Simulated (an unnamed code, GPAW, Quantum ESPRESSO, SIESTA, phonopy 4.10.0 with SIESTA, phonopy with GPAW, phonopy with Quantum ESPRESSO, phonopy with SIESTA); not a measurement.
# CsI (Pm-3m): modes at Γ in several programs, part 2 of 2

Wanted: relaxed cell and Γ modes of CsI (Pm-3m), from more than one program.

Quantum ESPRESSO 7.5; DFT LDA, plane waves, GBRV ultrasoft pseudopotentials (first level; the others are named where they enter).

So far, highest optical zone-centre mode (no LO-TO term) (cm⁻¹): step 5 (force constants by phonopy, Quantum ESPRESSO LDA (own cell)) 68.9; step 8 (from forces to phonons, GPAW LDA (own cell)) 68.3.

## 11. Forces on displaced atoms, SIESTA LDA DZP (own cell)

Contents of forces.py:

```python
import os
import numpy as np
from ase.io import read, write
from ase.units import Rydberg
from ase.calculators.siesta import Siesta
from ase.calculators.siesta.parameters import Species
from glob import glob

def calculator(label):
    return Siesta(label='siesta', directory=label, command='mpirun -n 4 siesta < PREFIX.fdf > PREFIX.out', xc='PW92', basis_set='DZP',
                  energy_shift=0.005 * Rydberg, mesh_cutoff=800 * Rydberg, spin='non-polarized', pseudo_path=os.path.abspath('pseudo'), symlink_pseudos=True,
                  species=[Species(symbol=e, basis_set='DZP', pseudopotential=e + '.psml') for e in ['Cs', 'I']],
                  fdf_arguments={'kgrid.MonkhorstPack': ['6 0 0 0.0', '0 6 0 0.0', '0 0 6 0.0'], 'SCF.DM.Tolerance': 1e-6, 'MaxSCFIterations': 200, 'SCF.MustConverge': True,
                                 'ElectronicTemperature': '0.01 eV', 'SCF.Mixer.Weight': 0.2, 'SCF.Mixer.History': 8, 'Diag.ParallelOverK': True,
                                 'Grid.CellSampling': ['0.5 0.5 0.0', '0.5 0.0 0.5', '0.0 0.5 0.5']})

forces = []
for name in sorted(glob('POSCAR-*')):
    atoms = read(name, format='vasp')
    atoms.calc = calculator(name.replace('POSCAR', 'disp'))
    forces.append(atoms.get_forces())
    print(name, 'energy', round(atoms.get_potential_energy(), 6), 'eV  largest force', round(float(abs(forces[-1]).max()), 5), 'eV/A', flush=True)
np.save('forces.npy', np.array(forces))
```

Contents of POSCAR:

```
Cs I 
 1.0000000000000000
     4.4138401999999974    0.0000000000000000    0.0000000000000000
     0.0000000000000000    4.4138401999999974    0.0000000000000000
     0.0000000000000000    0.0000000000000000    4.4138401999999974
 Cs  I  
   1   1
Direct
  0.0000000000000000  0.0000000000000000  0.0000000000000000
  0.5000000000000000  0.5000000000000000  0.5000000000000000
```

Contents of displace.py:

```python
import phonopy
from phonopy.interface.calculator import read_crystal_structure, write_supercells_with_displacements

cell, info = read_crystal_structure('POSCAR', interface_mode='vasp')
ph = phonopy.Phonopy(cell, supercell_matrix=[1, 1, 1], primitive_matrix='P')
ph.generate_displacements(distance=0.02)
write_supercells_with_displacements('vasp', ph.supercell, ph.supercells_with_displacements)
ph.save('phonopy_disp.yaml')
print(len(ph.supercells_with_displacements), 'displaced supercells of', len(ph.supercell), 'atoms')
```

Run with:

```sh
$ python displace.py
$ python forces.py
```

Numbers from this step:

| Property | Result |
| --- | --- |
| net force left over, by displaced cell | 3.00e-5, 9.00e-5 eV/Å |

The largest force component is 0.028 eV/Å.

## 12. From forces to phonons, SIESTA LDA DZP (own cell)

Contents of phonons.py:

```python
import numpy as np
import phonopy

ph = phonopy.load('phonopy_disp.yaml', produce_fc=False, is_nac=False)
f = np.load('forces.npy')
ph.forces = f - f.mean(axis=1, keepdims=True)
ph.produce_force_constants()
ph.symmetrize_force_constants()
ph.run_qpoints([[0, 0, 0]])
print('THz', np.round(ph.qpoints.frequencies[0], 3))
ph.set_irreps([0, 0, 0], degeneracy_tolerance=0.05)
ph.show_irreps()
```

Run with:

```sh
$ python phonons.py
```

Numbers from this step:

- highest optical zone-centre mode (no LO-TO term): 76.67 cm⁻¹
- lowest optical zone-centre mode: 76.67 cm⁻¹

No LO-TO term; unit eigenvectors of the mass-weighted matrix. The modes at Γ (shares of kinetic energy by element, %):

| mode | frequency (cm⁻¹) | symmetry | Cs % | I % |
| --- | --- | --- | --- | --- |
| 1 | 0.0 | T1u | 51 | 49 |
| 2 | 0.0 | T1u | 51 | 49 |
| 3 | 0.0 | T1u | 51 | 49 |
| 4 | 76.7 | T1u | 49 | 51 |
| 5 | 76.7 | T1u | 49 | 51 |
| 6 | 76.7 | T1u | 49 | 51 |

The highest optical mode goes from 69 cm⁻¹ in the first level to 77 cm⁻¹, in a cell 1.2 % larger, far more than the cell should explain.

## 13. Side by side: Quantum ESPRESSO LDA GBRV ultrasoft 40 (own cell) and SIESTA LDA DZP (own cell)

Numbers from this step:

```
root-mean-square difference : 7.8 cm⁻¹
largest difference          : 7.8 cm⁻¹
```

Optical modes, paired by symmetry label. Frequencies side by side, by row:

```
q (reciprocal lattice)  mode  Quantum ESPRESSO LDA GBRV ultrasoft 40 (own cell) (cm⁻¹)  SIESTA LDA DZP (own cell) (cm⁻¹)
                 0 0 0     4                                                     68.87                             76.67
                 0 0 0     5                                                     68.87                             76.67
                 0 0 0     6                                                     68.87                             76.67
```

The largest difference on the solved modes is 7.8 cm⁻¹, 11 % of the first level's highest frequency, on a mode that goes from 69 to 77 cm⁻¹. With one functional a miss of this size is no scatter between programs: it points to the atomic-orbital basis or the pseudopotentials of the second run.

## 14. All levels side by side

Results are set side by side.

Optical modes at the zone centre, no LO-TO term. Levels:

```csv
level,volume (Å³/atom),highest (cm⁻¹),median (cm⁻¹),lowest optical (cm⁻¹),imaginary modes
Quantum ESPRESSO LDA GBRV ultrasoft 40 (own cell),42.47,68.9,68.9,68.9,0
GPAW LDA 600 (own cell),42.79,68.3,68.3,68.3,0
SIESTA LDA DZP (own cell),42.99,76.7,76.7,76.7,0
```

The highest mode spans 68.3 to 76.7 cm⁻¹ over the rows.

## 15. What came out

| Property | Result |
| --- | --- |
| space group after relaxation | Pm-3m |
| highest and lowest optical mode, Quantum ESPRESSO LDA GBRV ultrasoft 40 (own cell) | 69 and 69 cm⁻¹ |
| highest and lowest optical mode, GPAW LDA 600 (own cell) | 68 and 68 cm⁻¹ |
| highest and lowest optical mode, SIESTA LDA DZP (own cell) | 77 and 77 cm⁻¹ |
| highest optical zone-centre mode (no LO-TO term) (first level) | 68.9 cm⁻¹ |

With Quantum ESPRESSO LDA the optical modes of CsI at the zone centre lie at 69 cm⁻¹, so it is stable at Γ. Without the LO-TO term the highest polar mode is the transverse one. Each in its own relaxed cell, GPAW LDA 600 misses Quantum ESPRESSO LDA GBRV ultrasoft 40 by 0.77 %, and SIESTA LDA DZP, the farthest, misses it by 11 % of its highest frequency (root mean square). GPAW LDA 600 (own cell) and SIESTA LDA DZP (own cell) stand 12 % apart by the same measure. Where modes are paired by rank, a crossing of modes can hide larger changes than these shares show. No row of the table has an imaginary mode at the zone centre; other wavevectors were not solved. No LO-TO term was added to the displaced-cell results, so polar modes near Γ lack their splitting. These are harmonic frequencies at zero temperature: anharmonic shifts and linewidths and thermal expansion are left out. Spin-orbit coupling is left out, which can matter for the heavy elements here. The unnamed code's run uses PAW files made for PBE under another functional.

[Host names and launcher messages were left out of these logs when they were recorded.]

[Logs are printed without paths, hosts, clocks, repeated set-up lines and the standing remarks that a program may print on its own settings, such as how far it seeks lower states.]

[Hosts, paths, dates, database ids (printed as entryN), source tags and the programs' standing remarks are cut or masked in the printed files.]
